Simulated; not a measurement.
# NiH2SO (model structure): what the settings do to the optical spectrum

Aim: to see which settings the spectrum of NiH2SO (model structure) depends on, and what each costs. The cell was made here by substitution or stacking, whether or not such a phase is known.

Calculated with an electronic-structure code; DFT, PBE, plane-wave PAW, default files, scalar-relativistic, independent-particle optical response without local fields.

### Step 1. The starting structure

The cell holds 5 atoms: 1 Ni, 1 S, 1 O and 2 H. Its edges and angles: a = 3.501 Å, b = 3.501 Å, c = 32.675 Å, α = 90.0°, β = 90.0°, γ = 60.0°. The O of the upper face replaced by S in a single layer of NiH2O2. Vacuum lies along c. The height across the vacuum is the one that the program set for its solve, not the one typed.

### Step 2. Relaxation

Spectra hang on bond lengths, so the cell is first brought to its minimum.

This step: DFT, PBE, plane-wave PAW, default files, scalar-relativistic, relaxation.

Contents of input.yaml:

```yaml
crystal:
  lattice:
    - [3.50064338, 0.0, 0.0]
    - [1.74955459, 3.03208885, 0.0]
    - [0.0, 0.0, 19.99636935]
  atoms:
    - { symbol: Ni, position: [0.3358932, 0.3325662, 0.5], spin: 1.0 }
    - { symbol: S, position: [0.0, 0.0, 0.55703919] }
    - { symbol: O, position: [0.6684594, 0.6684594, 0.44296081] }
    - { symbol: H, position: [0.98215451, 0.01435151, 0.61095709] }
    - { symbol: H, position: [0.65410789, 0.68630489, 0.38904291] }
  periodic: [true, true, false]
magnetization:
  spin_polarized: true
kpoints:
  mp_grid: { grid: [9, 9, 1] }
scf:
  occupations: { method: fermi_dirac, width: 0.05 }
hamiltonian:
  xc: pbe
  pseudopotentials: { kind: paw }
output:
  forces: true
  stress: true
relax:
  f_tol: 0.02
  max_steps: 50
  cell: {}
```

Run with:

```bash
> dft run input.yaml --threads 4 --pin off --max-ram 8192MiB --backend cpu --events-out ev --progress --plain --runs-dir out
```

Numbers of over 12 decimals in the logs are rounded to 6 here.

The program printed:

```text
[...]
cell:  # Å, volume = 340.5524 Å³
    - [3.469861, 0.000372313, 0]
    - [1.734492, 3.003889, 0]
    - [0, 0, 32.674956]
  atoms:
    - { symbol: Ni, position: [0.328125, 0.340196, 0.302450] }
    - { symbol: S, position: [-0.00522263, 0.00693101, 0.336100] }
    - { symbol: O, position: [0.661350, 0.673854, 0.271740] }
    - { symbol: H, position: [0.995136, 0.00660619, 0.377640] }
    - { symbol: H, position: [0.661227, 0.674095, 0.242017] }
[key lines of the parts left out:]
SCF converged after 10 iterations
Magnetization: 1.9817 μB (16.9909 up, 15.0091 down)
Free energy (F): -7340.405056 eV
Fermi energy:    -2.727570 eV
P = ½ c Tr σ = -0.0464 N/m
```

The job ended after 56 s (4 threads of Intel Xeon 6975P-C (Granite Rapids), shared host; peak memory 1.2 GiB).

With the open boundary the program solves in a cell lengthened to 32.7 Å along the normal; volumes below are of that cell.

Relaxation path:

```tsv
step	energy less that of the first step (eV)	largest force component (eV/Å)	volume (Å³)
1	0.0000	14.8872	346.82
2	-1.5016	4.9253	352.79
3	-1.8188	1.6994	343.56
4	-1.8698	0.1654	342.80
5	-1.8718	0.0496	340.74
6	-1.8720	0.0042	340.55
7*	-1.8699	0.0044	340.55
```

Relaxation steps marked * repeat the geometry before them on a plane-wave basis chosen anew for their cell, so energy and pressure can jump there.

```tsv
cell as run	before	after	change
a (Å)	3.501	3.470	-0.9 %
b (Å)	3.501	3.469	-0.9 %
γ (°)	60.01	59.99	-0.0 %
```

The atoms that moved most (Å, along periodic axes as changes of fractional coordinates times the final cell, across vacuum about the mean position):

```tsv
atom	dx	dy	dz	length
S2	-0.006	0.021	-0.157	0.158
H5	0.004	-0.037	0.128	0.134
H4	0.032	-0.023	0.122	0.129
Ni1	-0.014	0.023	-0.116	0.119
O3	-0.015	0.016	0.021	0.031
```

Final coordinates:

```xyz
5
Lattice="3.4699 0.0004 0.0000 1.7345 3.0039 0.0000 0.0000 0.0000 32.6750" Properties=species:S:1:pos:R:3
Ni    1.7286    1.0220    9.8825
S    -0.0061    0.0208   10.9821
O     3.4636    2.0244    8.8791
H     3.4644    0.0202   12.3394
H     3.4636    2.0252    7.9079
```

The relaxation ends with a largest force component of 0.0044 eV/Å.

### Step 3. Spectrum

The spectrum is a sum over vertical transitions between filled and empty bands at the fixed density, so many empty bands are needed.

This step: DFT, PBE, plane-wave PAW, default files, scalar-relativistic, independent-particle optical response without local fields.

Contents of input.yaml:

```yaml
crystal:
  lattice:
    - [3.4698605386, 0.0003723126, 0.0]
    - [1.734492394, 3.0038888111, 0.0]
    - [0.0, 0.0, 32.6749558146]
  atoms:
    - { symbol: Ni, position: [0.3281245544, 0.3401955607, 0.3024496435], spin: 1.0 }
    - { symbol: S, position: [-0.0052226343, 0.0069310088, 0.3361001234] }
    - { symbol: O, position: [0.6613498362, 0.6738541413, 0.2717401129] }
    - { symbol: H, position: [0.9951359068, 0.006606193, 0.3776396862] }
    - { symbol: H, position: [0.6612273369, 0.6740950962, 0.2420166001] }
  periodic: [true, true, false]
magnetization:
  spin_polarized: true
kpoints:
  mp_grid: { grid: [9, 9, 1] }
scf:
  occupations: { method: gaussian, width: 0.02 }
hamiltonian:
  xc: pbe
  pseudopotentials: { kind: paw }
output:
  optics:
    e_range: [0, 10]
    de: 0.05
    sigma: 0.1
    nscf_kmesh: { grid: [12, 12, 1] }
    bands: { spectra_wanted_up_to: 10 }
```

The program printed:

```text
[...]
Crystal: 5 atoms, lattice volume = 340.552 Å³
Basis set: ecut = 420 eV, 6647 PW (Γ)
Bands: 22, of which v1, the nominal top of the filled ones, is band 16 counted from 1 (15 counted from 0)
[...]
k-points: 41 of 81 (time reversal used)
[...]
SCF 1 converged in 16 iterations: F = -7340.404202 eV  dr2 = 1.55e-12
[...]
SCF converged after 16 iterations
Magnetization: 2.0000 μB (17.0000 up, 15.0000 down)
[...]
Free energy (F): -7340.404202 eV
[...]
Fermi energy:    -2.676318 eV
[...]
(head of the table of spectra)
# eps_inf(xx yy zz) = 1.878056 1.877646 1.638790
# eps_inf_bands = all
# eps_inf_summed_bands(xx yy zz) = 1.844911 1.844504 1.608786
# eps_inf_completed(xx yy zz) = 1.878056 1.877646 1.638790
# k_sum = mesh_cells
# eps2_relative_error = 0.0009
# eps_inf_relative_error = 0.0052
# f_sum_n_eff(xx yy zz) = 11.210688 11.210670 12.354695 of n_electrons = 32.000000
# f_sum_n_eff_momentum_only(xx yy zz) = 11.405249 11.404399 12.826908
# n_bands = 55
# n_bands_set_by = photon_energy
# valid_up_to_ev = 14.761156
# evaluated_top_ev = 124.050000
# all_electron_strengths = true
# band_completion = completed
# lanczos_steps = 9
# wanted_up_to_ev = 10.000000
# change_inside_cells = 0.0007 (estimated)
```

Wall time 85 s (4 threads); peak memory 3.3 GiB; 5.5 min of CPU time.

This step gave:

* magnetization: 2.000 μB
* absolute magnetization: 2.060 μB
* site moments: 1.416, 0.07284, 0.06246, 0.004537, 0.001218 μB
* static polarisability along x: 2.283 Å
* onset (0.5 % absorbance, or the direct gap if higher): 1.582 eV
* strongest absorbance peak: 8.436 eV
* peak absorbance: 10.41 %
* least direct gap on the mesh: 1.074 eV
* bands summed: 55
* spectra valid up to: 14.76 eV
* program's estimate of the k-sum error in Im epsilon: 0.09 %
* electrons in the f-sum: 11.21

The absorbance of the free sheet has structure finer than the step of the table below, so its rows give means over 0.5 eV, whole bins alone (the curve runs from 0 to 10 eV). Peaks (eV: height): E ∥ x 1.75: 2.51, 3.60: 7.58, 3.90: 7.33, 6.10: 5.71, 8.45: 10.4, 9.30: 9.64; E ∥ y 1.75: 2.49, 3.60: 7.51, 3.90: 7.34, 6.10: 5.71, 8.45: 10.4, 9.30: 9.65.

Absorbance of the free sheet against photon energy; means over each step:

```tsv
photon energy (eV)	E ∥ x (%)	E ∥ y (%)
0.5	0	0
1.0	0.0129	0.0129
1.5	0.599	0.595
2.0	1.74	1.74
2.5	1.86	1.86
3.0	2.23	2.23
3.5	5.15	5.12
4.0	6.23	6.25
4.5	5.24	5.24
5.0	4.42	4.42
5.5	3.93	3.93
6.0	4.64	4.65
6.5	4.97	4.97
7.0	4.37	4.36
7.5	5.61	5.61
8.0	8.14	8.14
8.5	9.88	9.88
9.0	8.69	8.69
9.5	8.98	8.99
```

### Step 4. Functional PBEsol

Another local or semilocal functional on the same cell shows how much of the result is the choice of functional.

This step: DFT, PBEsol, plane-wave PAW, default files, scalar-relativistic, independent-particle optical response without local fields.

input.yaml: that of step 3 with these lines changed.

```diff
@@ -19,3 +19,3 @@
 hamiltonian:
-  xc: pbe
+  xc: pbesol
   pseudopotentials: { kind: paw }
```

The program printed:

```text
[...]
Crystal: 5 atoms, lattice volume = 340.552 Å³
Basis set: ecut = 420 eV, 6647 PW (Γ)
Bands: 22, of which v1, the nominal top of the filled ones, is band 16 counted from 1 (15 counted from 0)
[...]
k-points: 41 of 81 (time reversal used)
[...]
SCF 1 converged in 16 iterations: F = -7281.318670 eV  dr2 = 1.61e-12
[...]
SCF converged after 16 iterations
Magnetization: 1.9996 μB (16.9998 up, 15.0002 down)
[...]
Free energy (F): -7281.318670 eV
[...]
Fermi energy:    -2.694950 eV
[...]
(head of the table of spectra)
# eps_inf(xx yy zz) = 1.955008 1.954511 1.651349
# eps_inf_bands = all
# eps_inf_summed_bands(xx yy zz) = 1.921893 1.921398 1.621366
# eps_inf_completed(xx yy zz) = 1.955008 1.954511 1.651349
# k_sum = mesh_cells
# eps2_relative_error = 0.0009
# eps_inf_relative_error = 0.0051
# smearing_carriers = left_out (output.optics.smearing_carriers)
# f_sum_n_eff(xx yy zz) = 11.272639 11.272659 12.395209 of n_electrons = 32.000000
# f_sum_n_eff_momentum_only(xx yy zz) = 11.479490 11.478499 12.865784
# n_bands = 55
# n_bands_set_by = photon_energy
# valid_up_to_ev = 14.665191
# evaluated_top_ev = 123.750000
# all_electron_strengths = true
# band_completion = completed
# lanczos_steps = 9
# wanted_up_to_ev = 10.000000
# change_inside_cells = 0.0007 (estimated)
```

It took 86 s on 4 threads; peak memory 3.3 GiB; 5.6 min of CPU time.

This step gave:

```
absolute magnetization                                : 2.056 μB
site moments                                          : 1.397, 0.07540, 0.06478, 0.005014, 0.001141 μB
static polarisability along x                         : 2.483 Å
onset (0.5 % absorbance, or the direct gap if higher) : 1.396 eV
strongest absorbance peak                             : 8.482 eV
peak absorbance                                       : 10.07 %
least direct gap on the mesh                          : 1.056 eV
spectra valid up to                                   : 14.67 eV
electrons in the f-sum                                : 11.27
```

The gap is nearly closed at this step, so fixed occupations are doubtful.

The absorbance of the free sheet, E ∥ x has structure finer than the step of the table below, so its rows give means over 0.25 eV, whole bins alone (the curve runs from 0 to 10 eV). Peaks (eV: height): base run 1.750: 2.51, 3.600: 7.58, 3.900: 7.33, 6.100: 5.71, 8.450: 10.4, 9.300: 9.64; functional PBEsol 1.550: 2.53, 3.500: 7.80, 3.850: 7.62, 6.000: 5.75, 8.500: 10.1, 9.250: 9.41.

The runs together, line E ∥ x. Table of absorbance of the free sheet, E ∥ x by photon energy; means over each step:

```tsv
photon energy (eV)	base run (%)	functional PBEsol (%)
0.75	0	1.7e-5
1.00	0.00660	0.00973
1.25	0.0516	0.106
1.50	0.271	1.71
1.75	2.00	1.70
2.00	1.61	1.62
2.25	1.55	1.80
2.50	2.03	1.80
2.75	1.52	1.25
3.00	2.15	2.71
3.25	3.18	3.29
3.50	5.65	6.56
3.75	6.48	6.96
4.00	6.60	6.17
4.25	4.87	5.07
4.50	5.33	5.63
4.75	5.36	5.20
5.00	4.33	4.24
5.25	3.98	4.29
5.50	4.08	4.20
5.75	3.43	3.92
6.00	4.81	5.51
6.25	5.41	5.34
6.50	5.00	4.85
6.75	4.47	4.38
7.00	4.34	4.19
7.25	4.69	4.86
7.50	5.67	6.04
7.75	6.54	7.07
8.00	8.10	8.90
8.25	9.70	9.47
8.50	10.2	9.82
8.75	8.95	8.79
9.00	8.43	8.39
9.25	9.43	9.30
9.50	8.86	8.87
9.75	8.55	8.38
```

The static polarisability goes from 2.28 to 2.48 Å, the least direct gap goes from 1.07 to 1.06 eV, the onset goes from 1.58 to 1.40 eV and the strongest peak goes from 8.44 to 8.48 eV, at about the same cost.

### Step 5. Sum at the mesh points, 12×12×1

How good is the plain sum over mesh points?

This step: DFT, PBE, plane-wave PAW, default files, scalar-relativistic, independent-particle optical response without local fields.

input.yaml: that of step 4 with these lines changed.

```diff
@@ -19,3 +19,3 @@
 hamiltonian:
-  xc: pbesol
+  xc: pbe
   pseudopotentials: { kind: paw }
@@ -27,2 +27,3 @@
     nscf_kmesh: { grid: [12, 12, 1] }
+    kdotp_interpolation: "off"
     bands: { spectra_wanted_up_to: 10 }
```

The program printed:

```text
[...]
Crystal: 5 atoms, lattice volume = 340.552 Å³
Basis set: ecut = 420 eV, 6647 PW (Γ)
Bands: 22, of which v1, the nominal top of the filled ones, is band 16 counted from 1 (15 counted from 0)
[...]
k-points: 41 of 81 (time reversal used)
[...]
SCF 1 converged in 16 iterations: F = -7340.404202 eV  dr2 = 1.55e-12
[...]
SCF converged after 16 iterations
Magnetization: 2.0000 μB (17.0000 up, 15.0000 down)
[...]
Free energy (F): -7340.404202 eV
[...]
Fermi energy:    -2.676318 eV
[...]
(head of the table of spectra)
# eps_inf(xx yy zz) = 1.878333 1.877901 1.638746
# eps_inf_bands = all
# eps_inf_summed_bands(xx yy zz) = 1.845189 1.844759 1.608742
# eps_inf_completed(xx yy zz) = 1.878333 1.877901 1.638746
# k_sum = mesh_points (output.optics.kdotp_interpolation: off)
# eps_inf_relative_error = 0.0046
# f_sum_n_eff(xx yy zz) = 11.216970 11.217829 12.359767 of n_electrons = 32.000000
# f_sum_n_eff_momentum_only(xx yy zz) = 11.410655 11.411538 12.827205
# n_bands = 55
# n_bands_set_by = photon_energy
# valid_up_to_ev = 14.783052
# evaluated_top_ev = 123.950000
# all_electron_strengths = true
# band_completion = completed
# lanczos_steps = 9
# wanted_up_to_ev = 10.000000
```

Elapsed: 58 s, on 4 threads; peak memory 3 GiB; 3.7 min of CPU time.

This step gave:

| Property | Result |
| --- | --- |
| absolute magnetization | 2.060 μB |
| site moments | 1.416, 0.07284, 0.06246, 0.004537, 0.001218 μB |
| static polarisability along x | 2.284 Å |
| least direct gap on the mesh | 1.074 eV |
| spectra valid up to | 14.78 eV |
| electrons in the f-sum | 11.22 |

The sum runs over mesh points 0.17 Å⁻¹ apart with no interpolation, so peaks are partly noise of the mesh and static values carry its error.

The absorbance of the free sheet, E ∥ x has structure finer than the step of the table below, so its rows give means over 0.25 eV, whole bins alone (the curve runs from 0 to 10 eV). Peaks (eV: height): base run 1.750: 2.51, 3.600: 7.58, 3.900: 7.33, 6.100: 5.71, 8.450: 10.4, 9.300: 9.64; sum at the mesh points, 12×12×1 3.600: 7.50, 4.700: 6.11, 6.450: 7.97, 7.650: 7.78, 8.600: 10.6, 9.350: 10.2, 9.700: 10.00.

The runs together, line E ∥ x. Absorbance of the free sheet, E ∥ x against photon energy; means over each step:

```tsv
photon energy (eV)	base run (%)	sum at the mesh points, 12×12×1 (%)
0.75	0	1.4e-5
1.00	0.00660	0.00353
1.25	0.0516	0.0823
1.50	0.271	0.231
1.75	2.00	2.03
2.00	1.61	1.57
2.25	1.55	1.49
2.50	2.03	2.17
2.75	1.52	1.44
3.00	2.15	2.02
3.25	3.18	3.47
3.50	5.65	5.39
3.75	6.48	6.61
4.00	6.60	6.66
4.25	4.87	4.78
4.50	5.33	5.09
4.75	5.36	5.74
5.00	4.33	4.23
5.25	3.98	3.61
5.50	4.08	4.44
5.75	3.43	3.48
6.00	4.81	4.70
6.25	5.41	4.56
6.50	5.00	6.29
6.75	4.47	4.05
7.00	4.34	4.39
7.25	4.69	4.24
7.50	5.67	5.82
7.75	6.54	6.86
8.00	8.10	7.65
8.25	9.70	10.1
8.50	10.2	9.90
8.75	8.95	9.26
9.00	8.43	8.08
9.25	9.43	9.51
9.50	8.86	8.56
9.75	8.55	9.32
```

The static polarisability stays at 2.28 Å and the least direct gap stays at 1.07 eV, in 68 % of the base run's time.

### Step 6. A changed input

In this try the input is made faulty on purpose, to show what that does.

input.yaml: that of step 5 with these lines changed.

```diff
@@ -18,2 +18,3 @@
   occupations: { method: gaussian, width: 0.02 }
+  max_iter: 60
 hamiltonian:
@@ -27,3 +28,3 @@
     nscf_kmesh: { grid: [12, 12, 1] }
-    kdotp_interpolation: "off"
     bands: { spectra_wanted_up_to: 10 }
+    scheme: lorentzian
```

The program printed:

```text
Error: YAML parse error: error: line 30 column 5: unknown variant `lorentzian`, expected one of fermi_dirac, gaussian, methfessel_paxton
  --> <input>:30:5
   |
28 |     nscf_kmesh: { grid: [12, 12, 1] }
29 |     bands: { spectra_wanted_up_to: 10 }
30 |     scheme: lorentzian
   |     ^ unknown variant `lorentzian`, expected one of fermi_dirac, gaussian, methfessel_paxton
```

The job ended after 0.02 s (4 threads; peak memory 0.042 GiB).

The run ended with an error.

The program's message: “Error: YAML parse error: error: line 30 column 5: unknown variant `lorentzian`, expected one of fermi_dirac, gaussian, methfessel_paxton”

The change that led to it: output.optics.scheme = "lorentzian".

The base run's input doesn't have this fault.

### Step 7. Uniaxial strain, x -4.0 %

Deforming the cell changes overlaps and with them gaps and oscillator strengths.

input.yaml: that of step 6 with these lines changed.

```diff
@@ -2,4 +2,4 @@
   lattice:
-    - [3.4698605386, 0.0003723126, 0.0]
-    - [1.734492394, 3.0038888111, 0.0]
+    - [3.331066117, 0.0003723126, 0.0]
+    - [1.6651126983, 3.0038888111, 0.0]
     - [0.0, 0.0, 32.6749558146]
@@ -18,3 +18,2 @@
   occupations: { method: gaussian, width: 0.02 }
-  max_iter: 60
 hamiltonian:
@@ -29,2 +28 @@
     bands: { spectra_wanted_up_to: 10 }
-    scheme: lorentzian
```

The program printed:

```text
[...]
Crystal: 5 atoms, lattice volume = 326.930 Å³
Basis set: ecut = 420 eV, 6427 PW (Γ)
Bands: 22, of which v1, the nominal top of the filled ones, is band 16 counted from 1 (15 counted from 0)
[...]
k-points: 41 of 81 (time reversal used)
[...]
SCF 1 converged in 17 iterations: F = -7340.366140 eV  dr2 = 2.73e-13
[...]
SCF converged after 17 iterations
Magnetization: 1.9754 μB (16.9877 up, 15.0123 down)
[...]
Free energy (F): -7340.366140 eV
[...]
Fermi energy:    -2.458386 eV
[...]
(head of the table of spectra)
# intraband_term = drude
# n_periodic_directions = 2
# eps1_interband_at_0(xx yy zz xy xz yz) = 2.157978 1.986624 1.642869 -0.000000 0.000103 -0.002134
# eps1_interband_at_0_completed(xx yy zz) = 2.191260 2.020113 1.673268
# k_sum = mesh_cells
# eps2_relative_error = 0.0002
# drude_weight_relative_error = 0.0330
# eps1_interband_at_0_relative_error = 0.0042
# f_sum_interband_n_eff(xx yy zz) = 11.343447 11.320924 12.467458
# f_sum_interband_n_eff_momentum_only(xx yy zz) = 11.490534 11.489882 12.905922
# fermi_ev = -2.458534
# fermi_mp_grid = 12 12 1
# fermi_mp_shift = 0 0 0
# occupation_method = gaussian
# smearing_width_ev = 2e-2
# drude_damping_ev = 0e0
# drude_plasma_energy_squared_ev2(xx yy zz xy xz yz) = 0.084683 0.023175 0.000000 0.000017 0.000000 0.000000
# drude_plasma_energy_ev(xx yy zz) = 0.291003 0.152234 0.000000
# f_sum_intraband_n_eff(xx yy zz) = 0.020079 0.005495 0.000000
# f_sum_n_eff(xx yy zz) = 11.363526 11.326419 12.467458 of n_electrons = 32.000000
```

The job ended after 1.9 min (4 threads; peak memory 3.3 GiB; 7.3 min of CPU time).

This step gave:

```
magnetization                                       : 1.975 μB
absolute magnetization                              : 2.036 μB
site moments                                        : 1.380, 0.07453, 0.06192, 0.005271, 0.001332 μB
strongest absorbance peak                           : 9.503 eV
peak absorbance                                     : 10.21 %
spectra valid up to                                 : 14.83 eV
program's estimate of the k-sum error in Im epsilon : 0.02 %
electrons in the f-sum                              : 11.36
```

The atoms keep their fractional positions in the strained cell; they aren't relaxed. Bands touch or overlap by little at this level, so the carriers are few and their weight hangs on smearing, mesh and functional.

(Continued in part 2 of 2.)

[Logs are printed without paths, hosts, clocks, repeated set-up lines and the standing remarks that a program may print on its own settings, such as how far it seeks lower states.]

[Hosts, paths, dates, database ids (printed as entryN), source tags and the programs' standing remarks are cut or masked in the printed files.]
